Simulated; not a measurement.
## Polarisability and absorbance of two-dimensional TaTeP (model structure)

A sheet has no bulk dielectric constant, so the results for TaTeP (model structure) are given per area. The cell was made here by substitution or stacking, whether or not such a phase is known.

Program: an electronic-structure code. Level of theory: DFT, PBE, plane-wave PAW, default files, scalar-relativistic, independent-particle optical response without local fields. Results are calculated unless marked as measured.

### Step 1. The structure

The cell holds 6 atoms: 2 Ta, 2 Te and 2 P. Cell: a = 3.879 Å, b = 3.879 Å, c = 36.220 Å, α = 90.0°, β = 90.0°, γ = 90.0°. All N replaced by P in a single layer of TaTeN. Vacuum lies along c. The height across the vacuum is the one that the program set for its solve, not the one typed.

### Step 2. Relaxation

The structure was built or cut out here, so it is relaxed before any spectrum is computed.

This step: DFT, PBE, plane-wave PAW, default files, scalar-relativistic, relaxation.

Input file input.yaml:

```yaml
crystal:
  lattice:
    - [3.87880403, 0.0, 0.0]
    - [0.0, 3.87880403, 0.0]
    - [0.0, 0.0, 21.72112395]
  atoms:
    - { symbol: Ta, position: [0.0, 0.0, 0.44567957] }
    - { symbol: Ta, position: [0.5, 0.5, 0.55432043] }
    - { symbol: Te, position: [0.5, 0.5, 0.35704672] }
    - { symbol: Te, position: [0.0, 0.0, 0.64295328] }
    - { symbol: P, position: [0.5, 0.0, 0.5] }
    - { symbol: P, position: [0.0, 0.5, 0.5] }
  periodic: [true, true, false]
kpoints:
  mp_grid: { grid: [7, 7, 1] }
scf:
  occupations: { method: fermi_dirac, width: 0.05 }
hamiltonian:
  xc: pbe
  pseudopotentials: { kind: paw }
output:
  forces: true
  stress: true
relax:
  f_tol: 0.02
  max_steps: 50
  cell: {}
```

The run is started by

```console
> dft run input.yaml --threads 4 --pin off --max-ram 8192MiB --backend cpu --events-out ev --progress --plain --runs-dir out
```

Numbers of over 12 decimals in the logs are rounded to 6 here.

The log of the run:

```text
Warning: crystal.periodic: the lattice vector that does not repeat stood 0.000° off the slab's normal, 21.721 Å along it as the deck builds it. The run solves the slab on a vector along the normal, 36.220 Å long, with every atom where it was (on the deck's vector they left 15.51 Å outside them, and the widest stretch free of ions among them is 1.93 Å). A fractional position that the run reports is one of the run's ce [...]
crystal.periodic: the lattice vector that does not repeat stood 0.000° off the slab's normal, 21.721 Å along it as the deck builds it. The run solves the slab on a vector along the normal, 36.220 Å long, with every atom where it was (on the deck's vector they left 15.51 Å outside them, and the widest stretch free of ions among them is 1.93 Å). A fractional position that the run reports is one of the run's cell, which [...]
Engine: dft, aarch64-unknown-linux-gnu
Pseudopotentials: kind: paw
Pseudopotential: Ta, paw, valence charge 13, recommended cutoff 420 eV (normal), Ta.paw
Pseudopotential: Te, paw, valence charge 16, recommended cutoff 420 eV (normal), Te.paw
Pseudopotential: P, paw, valence charge 5, recommended cutoff 420 eV (normal), P.paw
Functional definition: PBE
  parameter kappa = 0.804
  parameter beta = 0.066725
  exchange = pbe_x(kappa = kappa, mu = beta*pi^2/3)
  correlation = pbe_c(beta = beta)
Crystal: 6 atoms, lattice volume = 544.941 Å³
Basis set: ecut = 420 eV, 10729 PW (Γ), exchange–correlation on 54×54×486 points (8 copies of the dense FFT grid, shifted against one another)
Bands: 41, of which v1, the nominal top of the filled ones, is band 34 counted from 1 (33 counted from 0)
Symmetry: 16 space group operations
Space group: P4/nmm (ITA 129), of the structure as read, at distance tolerance 8.2e-5 Å
k-points: 10 of 49
Non-local potential: Ta, projectors of the file, l = 0: 3, l = 1: 2, l = 2: 2, l = 3: 1
Non-local potential: Te, projectors of the file, l = 0: 2, l = 1: 2, l = 2: 2, l = 3: 2
Non-local potential: P, projectors of the file, l = 0: 2, l = 1: 2, l = 2: 2
PAW form: soft (Blöchl's): semilocal exchange-correlation on the pseudo side does not see the compensation charge
PAW one-centre angular grid: Ta, 590 points (default); XC on 64 Gauss nodes
PAW one-centre angular grid: Te, 590 points (default); XC on 64 Gauss nodes
PAW one-centre angular grid: P, 110 points (default); XC on 64 Gauss nodes
Initial density: superposition of atomic densities (neutral atoms: chi_scale 0, normalization atom), corrected by the library's trained network
Initial wavefunctions: pseudopotential atomic-orbital guess
Functional: x = pbe(κ = 0.804, μ = 0.219515), c = pbe(β = 0.066725)
SCF iter   1: F=—  HF=-35332.687995 eV  |F-HF|=—  |Δ(HF+E_count)|=         —  Δρ=4.29e-3  dr2=3.93e-1  ethr=1.77e-3  ⟨swp⟩=15.2  Hψ=2632  notcnv=0
preconditioner: auto → LDOS  [metal: Δε(μ)=0.096 eV  Ē_g=6.914 eV  σ=0.050 eV  W_gap=0.38  n_scr=74 (ndim 8)  ℏωp=9.0 eV  f_vac=0.725  D(μ)=2.98/eV (n_scr^D=10)  β→1.0]
SCF iter   2: F=—  HF=-35332.695602 eV  |F-HF|=—  |Δ(HF+E_count)|=   7.61e-3  Δρ=3.13e-3  dr2=4.02e-1  ethr=5.78e-4  ⟨swp⟩=4.9  Hψ=951  notcnv=0  defer=2
SCF iter   3: F=—  HF=-35332.663745 eV  |F-HF|=—  |Δ(HF+E_count)|=   3.19e-2  Δρ=7.11e-4  dr2=1.19e-2  ethr=5.78e-4  ⟨swp⟩=3.2  Hψ=595  notcnv=0  defer=2
SCF iter   4: F=—  HF=-35332.664229 eV  |F-HF|=—  |Δ(HF+E_count)|=   4.84e-4  Δρ=3.27e-4  dr2=8.27e-4  ethr=1.76e-5  ⟨swp⟩=3.5  Hψ=872  notcnv=0  defer=2
SCF iter   5: F=—  HF=-35332.664078 eV  |F-HF|=—  |Δ(HF+E_count)|=   1.51e-4  Δρ=8.04e-5  dr2=3.97e-5  ethr=1.22e-6  ⟨swp⟩=3.3  Hψ=897  notcnv=0  defer=2
SCF iter   6: F=—  HF=-35332.663956 eV  |F-HF|=—  |Δ(HF+E_count)|=   1.22e-4  Δρ=2.50e-5  dr2=4.30e-6  ethr=5.84e-8  ⟨swp⟩=4.1  Hψ=1088  notcnv=0  defer=2
SCF iter   7: F=—  HF=-35332.663960 eV  |F-HF|=—  |Δ(HF+E_count)|=   3.52e-6  Δρ=8.88e-6  dr2=3.63e-7  ethr=6.32e-9  ⟨swp⟩=3.2  Hψ=890  notcnv=0  defer=2
SCF iter   8: F=-35332.663960 eV  HF=-35332.663960 eV  |F-HF|=7.63e-9  |Δ(HF+E_count)|=   8.81e-7  Δρ=1.99e-6  dr2=5.14e-8  ethr=1.47e-10  ⟨swp⟩=7.9  Hψ=2004  notcnv=0
SCF 1 converged in 8 iterations: F = -35332.663960 eV  dr2 = 5.14e-8
  greatest PAW one-centre occupation: 1.000 electrons in one spin orbital (limit 2), on the Ta atom at site 1 (counted from 0), in its partial waves of l = 0
relax step   1: F+E_penalty+E_count = -35332.66396046 eV  Δ(F+E_penalty+E_count) = +0.000e0 eV  max|allowed force component| = 8.963e0 eV/Å  Δτ_max = 0.0000 Å  P = +17.559 N/m  Ω = 544.941 Å³  fix = [c, alpha, beta]  reactions: c +0.000 N/m  (8 SCF iters, dr2 threshold 1.00e-7 eV, accepted)
Crystal: 6 atoms, lattice volume = 550.008 Å³
Basis set: ecut = 420 eV, 10817 PW (Γ), exchange–correlation on 54×54×486 points (8 copies of the dense FFT grid, shifted against one another)
Initial density: handed on by an earlier stage of this run
Initial wavefunctions: those handed on with the density
iter 1 solved again at ethr=9.80e-4 eV; its pass at ethr=3.10e-3 eV (dr2=6.66e-1 eV) is discarded
SCF iter   1: F=—  HF=-35335.677494 eV  |F-HF|=—  |Δ(HF+E_count)|=         —  Δρ=8.36e-3  dr2=6.59e-1  ethr=9.80e-4  ⟨swp⟩=2.0  Hψ=3010  notcnv=0
preconditioner: auto → LDOS  [metal: Δε(μ)=0.061 eV  Ē_g=6.816 eV  σ=0.050 eV  W_gap=0.29  n_scr=74 (ndim 8)  ℏωp=9.0 eV  f_vac=0.723  D(μ)=2.87/eV (n_scr^D=10)  β→1.0]
SCF iter   2: F=—  HF=-35335.619275 eV  |F-HF|=—  |Δ(HF+E_count)|=   5.82e-2  Δρ=2.91e-3  dr2=2.50e-1  ethr=9.69e-4  ⟨swp⟩=4.6  Hψ=794  notcnv=0  defer=1
SCF iter   3: F=—  HF=-35335.596450 eV  |F-HF|=—  |Δ(HF+E_count)|=   2.28e-2  Δρ=9.58e-4  dr2=3.68e-2  ethr=3.68e-4  ⟨swp⟩=3.8  Hψ=761  notcnv=0  defer=1
SCF iter   4: F=—  HF=-35335.594160 eV  |F-HF|=—  |Δ(HF+E_count)|=   2.29e-3  Δρ=3.01e-4  dr2=1.01e-3  ethr=5.41e-5  ⟨swp⟩=2.8  Hψ=667  notcnv=0  defer=1
SCF iter   5: F=—  HF=-35335.594083 eV  |F-HF|=—  |Δ(HF+E_count)|=   7.69e-5  Δρ=8.19e-5  dr2=4.88e-5  ethr=1.48e-6  ⟨swp⟩=3.2  Hψ=784  notcnv=0  defer=1
SCF iter   6: F=—  HF=-35335.593978 eV  |F-HF|=—  |Δ(HF+E_count)|=   1.05e-4  Δρ=1.80e-5  dr2=2.38e-6  ethr=7.18e-8  ⟨swp⟩=3.2  Hψ=846  notcnv=0  defer=1
SCF iter   7: F=-35335.593980 eV  HF=-35335.593980 eV  |F-HF|=1.91e-7  |Δ(HF+E_count)|=   2.01e-6  Δρ=7.11e-6  dr2=2.97e-7  ethr=8.82e-10  ⟨swp⟩=7.4  Hψ=1984  notcnv=0
SCF 2 converged in 7 iterations: F = -35335.593980 eV  dr2 = 2.97e-7
  greatest PAW one-centre occupation: 0.999 electrons in one spin orbital (limit 2), on the Ta atom at site 1 (counted from 0), in its partial waves of l = 0
[...]
SCF iter   5: F=—  HF=-35337.043066 eV  |F-HF|=—  |Δ(HF+E_count)|=   2.21e-4  Δρ=8.89e-5  dr2=2.92e-5  ethr=2.58e-6  ⟨swp⟩=3.2  Hψ=789  notcnv=0  defer=1
SCF iter   6: F=—  HF=-35337.042972 eV  |F-HF|=—  |Δ(HF+E_count)|=   9.43e-5  Δρ=2.19e-5  dr2=3.30e-6  ethr=4.30e-8  ⟨swp⟩=3.5  Hψ=972  notcnv=0  defer=1
SCF iter   7: F=-35337.042976 eV  HF=-35337.042975 eV  |F-HF|=2.78e-7  |Δ(HF+E_count)|=   3.77e-6  Δρ=7.75e-6  dr2=4.43e-7  ethr=8.82e-10  ⟨swp⟩=8.0  Hψ=2019  notcnv=0
SCF 3 converged in 7 iterations: F = -35337.042976 eV  dr2 = 4.43e-7
relax step   3: F+E_penalty+E_count = -35337.04297556 eV  Δ(F+E_penalty+E_count) = -1.449e0 eV  max|allowed force component| = 2.127e0 eV/Å  Δτ_max = 0.1945 Å  P = -5.404 N/m  Ω = 540.159 Å³  energy of the carried Pulay correction = +2.805e-4 eV  fix = [c, alpha, beta]  reactions: c +0.000 N/m  (7 SCF iters, dr2 threshold 6.00e-7 eV, accepted)
[...]
relax step   4: F+E_penalty+E_count = -35337.60872855 eV  Δ(F+E_penalty+E_count) = -5.658e-1 eV  max|allowed force component| = 1.035e0 eV/Å  Δτ_max = 0.1946 Å  P = -5.596 N/m  Ω = 509.175 Å³  energy of the carried Pulay correction = +2.160e-3 eV  fix = [c, alpha, beta]  reactions: c +0.000 N/m  (6 SCF iters, dr2 threshold 6.00e-7 eV, accepted)
[...]
relax step   5: F+E_penalty+E_count = -35337.83452997 eV  Δ(F+E_penalty+E_count) = -2.258e-1 eV  max|allowed force component| = 6.924e-1 eV/Å  Δτ_max = 0.1800 Å  P = -5.238 N/m  Ω = 489.864 Å³  energy of the carried Pulay correction = +3.388e-3 eV  fix = [c, alpha, beta]  reactions: c +0.000 N/m  (6 SCF iters, dr2 threshold 6.00e-7 eV, accepted)
[...]
relax step   6: F+E_penalty+E_count = -35337.94209368 eV  Δ(F+E_penalty+E_count) = -1.076e-1 eV  max|allowed force component| = 3.889e-1 eV/Å  Δτ_max = 0.0433 Å  P = -1.641 N/m  Ω = 469.481 Å³  energy of the carried Pulay correction = +4.735e-3 eV  fix = [c, alpha, beta]  reactions: c +0.000 N/m  (6 SCF iters, dr2 threshold 6.00e-7 eV, accepted)
[...]
relax step   7: F+E_penalty+E_count = -35337.95804404 eV  Δ(F+E_penalty+E_count) = -1.595e-2 eV  max|allowed force component| = 8.376e-2 eV/Å  Δτ_max = 0.0326 Å  P = +0.184 N/m  Ω = 465.423 Å³  energy of the carried Pulay correction = +5.010e-3 eV  fix = [c, alpha, beta]  reactions: c +0.000 N/m  (6 SCF iters, dr2 threshold 6.00e-7 eV, accepted)
[...]
relax step   8: F+E_penalty+E_count = -35337.95888225 eV  Δ(F+E_penalty+E_count) = -8.382e-4 eV  max|allowed force component| = 2.805e-2 eV/Å  Δτ_max = 0.0101 Å  P = -0.046 N/m  Ω = 465.758 Å³  energy of the carried Pulay correction = +4.987e-3 eV  fix = [c, alpha, beta]  reactions: c +0.000 N/m  (4 SCF iters, dr2 threshold 4.38e-7 eV, accepted)
[...]
relax step   9: F+E_penalty+E_count = -35337.95894961 eV  Δ(F+E_penalty+E_count) = -6.735e-5 eV  max|allowed force component| = 2.733e-4 eV/Å  Δτ_max = 0.0014 Å  P = -0.001 N/m  Ω = 465.503 Å³  energy of the carried Pulay correction = +5.004e-3 eV  fix = [c, alpha, beta]  reactions: c +0.000 N/m  (4 SCF iters, dr2 threshold 4.92e-8 eV, accepted)
Basis set: ecut = 420 eV, 9029 PW (Γ), exchange–correlation on 48×48×486 points (8 copies of the dense FFT grid, shifted against one another)
Initial wavefunctions: pseudopotential atomic-orbital guess (no wavefunctions were taken with the density)
iter 1 solved again at ethr=2.30e-7 eV; its pass at ethr=3.10e-3 eV (dr2=1.56e-4 eV) is discarded
SCF iter   1: F=—  HF=-35337.956436 eV  |F-HF|=—  |Δ(HF+E_count)|=         —  Δρ=5.91e-5  dr2=1.93e-6  ethr=2.30e-7  ⟨swp⟩=6.4  Hψ=4714  notcnv=0
preconditioner: auto → LDOS  [insulator: Δε(μ)=0.117 eV  Ē_g=7.502 eV  σ=0.050 eV  W_gap=0.52  n_scr=66 (ndim 8)  ℏωp=9.7 eV  f_vac=0.709  D(μ)=2.68/eV (n_scr^D=10)  ε∞_Penn≈2.7  β→1.0]
SCF iter   2: F=—  HF=-35337.956554 eV  |F-HF|=—  |Δ(HF+E_count)|=   1.17e-4  Δρ=1.22e-5  dr2=5.78e-7  ethr=2.83e-9  ⟨swp⟩=3.6  Hψ=950  notcnv=0
SCF iter   3: F=—  HF=-35337.956553 eV  |F-HF|=—  |Δ(HF+E_count)|=   4.11e-7  Δρ=3.69e-6  dr2=1.69e-7  ethr=8.50e-10  ⟨swp⟩=3.2  Hψ=928  notcnv=0
SCF iter   4: F=—  HF=-35337.956553 eV  |F-HF|=—  |Δ(HF+E_count)|=   2.95e-8  Δρ=7.77e-7  dr2=2.50e-9  ethr=2.48e-10  ⟨swp⟩=3.7  Hψ=907  notcnv=0
SCF iter   5: F=—  HF=-35337.956553 eV  |F-HF|=—  |Δ(HF+E_count)|=  9.09e-10  Δρ=1.41e-7  dr2=8.33e-11  ethr=3.68e-12  ⟨swp⟩=3.1  Hψ=919  notcnv=0
SCF iter   6: F=-35337.956553 eV  HF=-35337.956553 eV  |F-HF|=2.91e-10  |Δ(HF+E_count)|=  7.57e-10  Δρ=3.84e-8  dr2=1.66e-11  ethr=1.00e-12  ⟨swp⟩=11.9  Hψ=3122  notcnv=0
SCF 10 converged in 6 iterations: F = -35337.956553 eV  dr2 = 1.66e-11
relax step  10: F+E_penalty+E_count = -35337.95655339 eV  Δ(F+E_penalty+E_count) = +2.396e-3 eV  max|allowed force component| = 3.770e-4 eV/Å  Δτ_max = 0.0000 Å  P = -0.028 N/m  Ω = 465.503 Å³  fix = [c, alpha, beta]  reactions: c +0.000 N/m  stress off target by 2.81e-2 N/m on what of the cell is left free  SCF on the basis re-selected at this cell (its energy is not comparable with the rows above)  (6 SCF iters)
basis re-selected at this cell: Δ(F+E_penalty+E_count) = +2.396e-3 eV, ΔP = -0.027 N/m vs the last step (what re-selecting the basis moved, of the pressure what is left beyond the Pulay correction that the steps carried, after the strain that the cell walked since its last selection, with what the two solves' SCF thresholds leave and, on support functions, any second-order correction that the steps lacked; it is no measure of the basis error at this ecutwfc). The dense FFT grid was sized anew with the basis: this SCF ran on 24×24×243 points, the steps before it on 27×27×243, so part of this shift can come from that change (see relax.cell in the input reference). [rest of the remark cut]
SCF converged after 6 iterations
Free energy (F): -35337.956553 eV
Harris-Foulkes:  -35337.956553 eV  (|F-HF|=2.91e-10)
Internal energy: -35337.933345 eV  (E = F + TS)
E sigma→0 (E₀):  -35337.944949 eV
Entropy (-TS):   -0.023208 eV (-3.868 meV/atom)
Fermi energy:    -4.068785 eV
--- Per-component energies (eV) ---
  E_band       = -1906.623925
  E_kinetic    = 1242.901382
  E_local      = -202271.249974  (includes V_loc(G=0)·N_el)
  E_nonlocal   = -524.409508
  E_hartree    = 100696.026229
  E_xc         = -812.170496
  E_vxc        = -743.000419  (∫ρ·V_xc dr)
  E_paw        = -27257.691789  (= ΣΔE_a)
  E_vpaw       = -1002.917343  (= ΣTr[D̂ρ^β])
  E_aug_tail   = -0.000082  (compensation charges beyond the density's cutoff)
  E_ewald      = 93588.660893
  E_smearing   = -0.023208  (= −TS)
  E_closure    = -0.000000  (closes the sum)
  Σ components = -35337.956553   (vs F -35337.956553, Δ=0.00e0)
--- Forces (eV/Å), atoms counted from 1 ---
  atom   1  Ta    -0.00000000     0.00000000    -0.00037700
  atom   2  Ta     0.00000000    -0.00000000     0.00037700
  atom   3  Te    -0.00000000     0.00000000    -0.00022230
  atom   4  Te     0.00000000    -0.00000000     0.00022230
  atom   5  P      0.00000000    -0.00000000    -0.00000000
  atom   6  P     -0.00000000     0.00000000     0.00000000
  max |Σ_I F_I| component: 1.05e-17 eV/Å
--- 2D stress c σ (N/m, compression-positive) ---
       -0.028124      -0.000000       0.000000
       -0.000000      -0.028124       0.000000
        0.000000       0.000000       0.000000
  P = ½ c Tr σ = -0.0281 N/m
--- Relaxed structure (9 steps of the walk, 9 accepted, 1 SCFs on fresh bases) ---
  F+E_penalty+E_count = -35337.95655339 eV   max|allowed force component| = 3.770e-4 eV/Å   (the final SCF, on the basis selected at the relaxed cell)
  cell:  # Å, volume = 465.5033 Å³
    - [3.584962, 0, 0.0]
    - [0, 3.584962, 0.0]
    - [0.0, 0.0, 36.220424]
  atoms:
    - { symbol: Ta, position: [0, 0, 0.250440] }
    - { symbol: Ta, position: [0.500000, 0.500000, 0.349253] }
    - { symbol: Te, position: [0.500000, 0.500000, 0.208750] }
    - { symbol: Te, position: [0, 0, 0.390942] }
    - { symbol: P, position: [0.500000, 0, 0.299846] }
    - { symbol: P, position: [0, 0.500000, 0.299846] }
```

It took 45 s on 4 threads of Arm Neoverse V1, shared host; peak memory 1 GiB.

With the open boundary the program solves in a cell lengthened to 36.2 Å along the normal; volumes below are of that cell.

The steps of the relaxation:

| step | energy less that of the first step (eV) | largest force component (eV/Å) | volume (Å³) |
| --- | --- | --- | --- |
| 1 | 0.0000 | 8.9626 | 544.94 |
| 2 | -2.9300 | 4.9601 | 550.01 |
| 3 | -4.3790 | 2.1273 | 540.16 |
| 4 | -4.9448 | 1.0348 | 509.17 |
| 5 | -5.1706 | 0.6924 | 489.86 |
| 6 | -5.2781 | 0.3889 | 469.48 |
| 7 | -5.2941 | 0.0838 | 465.42 |
| 8 | -5.2949 | 0.0280 | 465.76 |
| 9 | -5.2950 | 0.0003 | 465.50 |
| 10* | -5.2926 | 0.0004 | 465.50 |

Relaxation steps marked * repeat the geometry before them on a plane-wave basis chosen anew for their cell, so energy and pressure can jump there.

Forces are held to the 16 operations that the run works with; a distortion that breaks them can't arise in this run.

| cell as run | before | after | change |
| --- | --- | --- | --- |
| a (Å) | 3.879 | 3.585 | -7.6 % |
| b (Å) | 3.879 | 3.585 | -7.6 % |

The atoms that moved most (Å, along periodic axes as changes of fractional coordinates times the final cell, across vacuum about the mean position):

| atom | dx | dy | dz | length |
| --- | --- | --- | --- | --- |
| Ta2 | 0.000 | 0.000 | 0.610 | 0.610 |
| Ta1 | 0.000 | 0.000 | -0.610 | 0.610 |
| Te4 | 0.000 | 0.000 | 0.194 | 0.194 |
| Te3 | 0.000 | 0.000 | -0.194 | 0.194 |

Final coordinates:

```xyz
6
Lattice="3.5850 0.0000 0.0000 0.0000 3.5850 0.0000 0.0000 0.0000 36.2204" Properties=species:S:1:pos:R:3
Ta    0.0000    0.0000    9.0710
Ta    1.7925    1.7925   12.6501
Te    1.7925    1.7925    7.5610
Te    0.0000    0.0000   14.1601
P     1.7925    0.0000   10.8606
P     0.0000    1.7925   10.8606
```

The relaxation ends with a largest force component of 3.8e-4 eV/Å.

(Part 1 of 2 ends here.)

[Logs are printed without paths, hosts, clocks, repeated set-up lines and the standing remarks that a program may print on its own settings, such as how far it seeks lower states.]

[Hosts, paths, dates, database ids (printed as entryN), source tags and the programs' standing remarks are cut or masked in the printed files.]
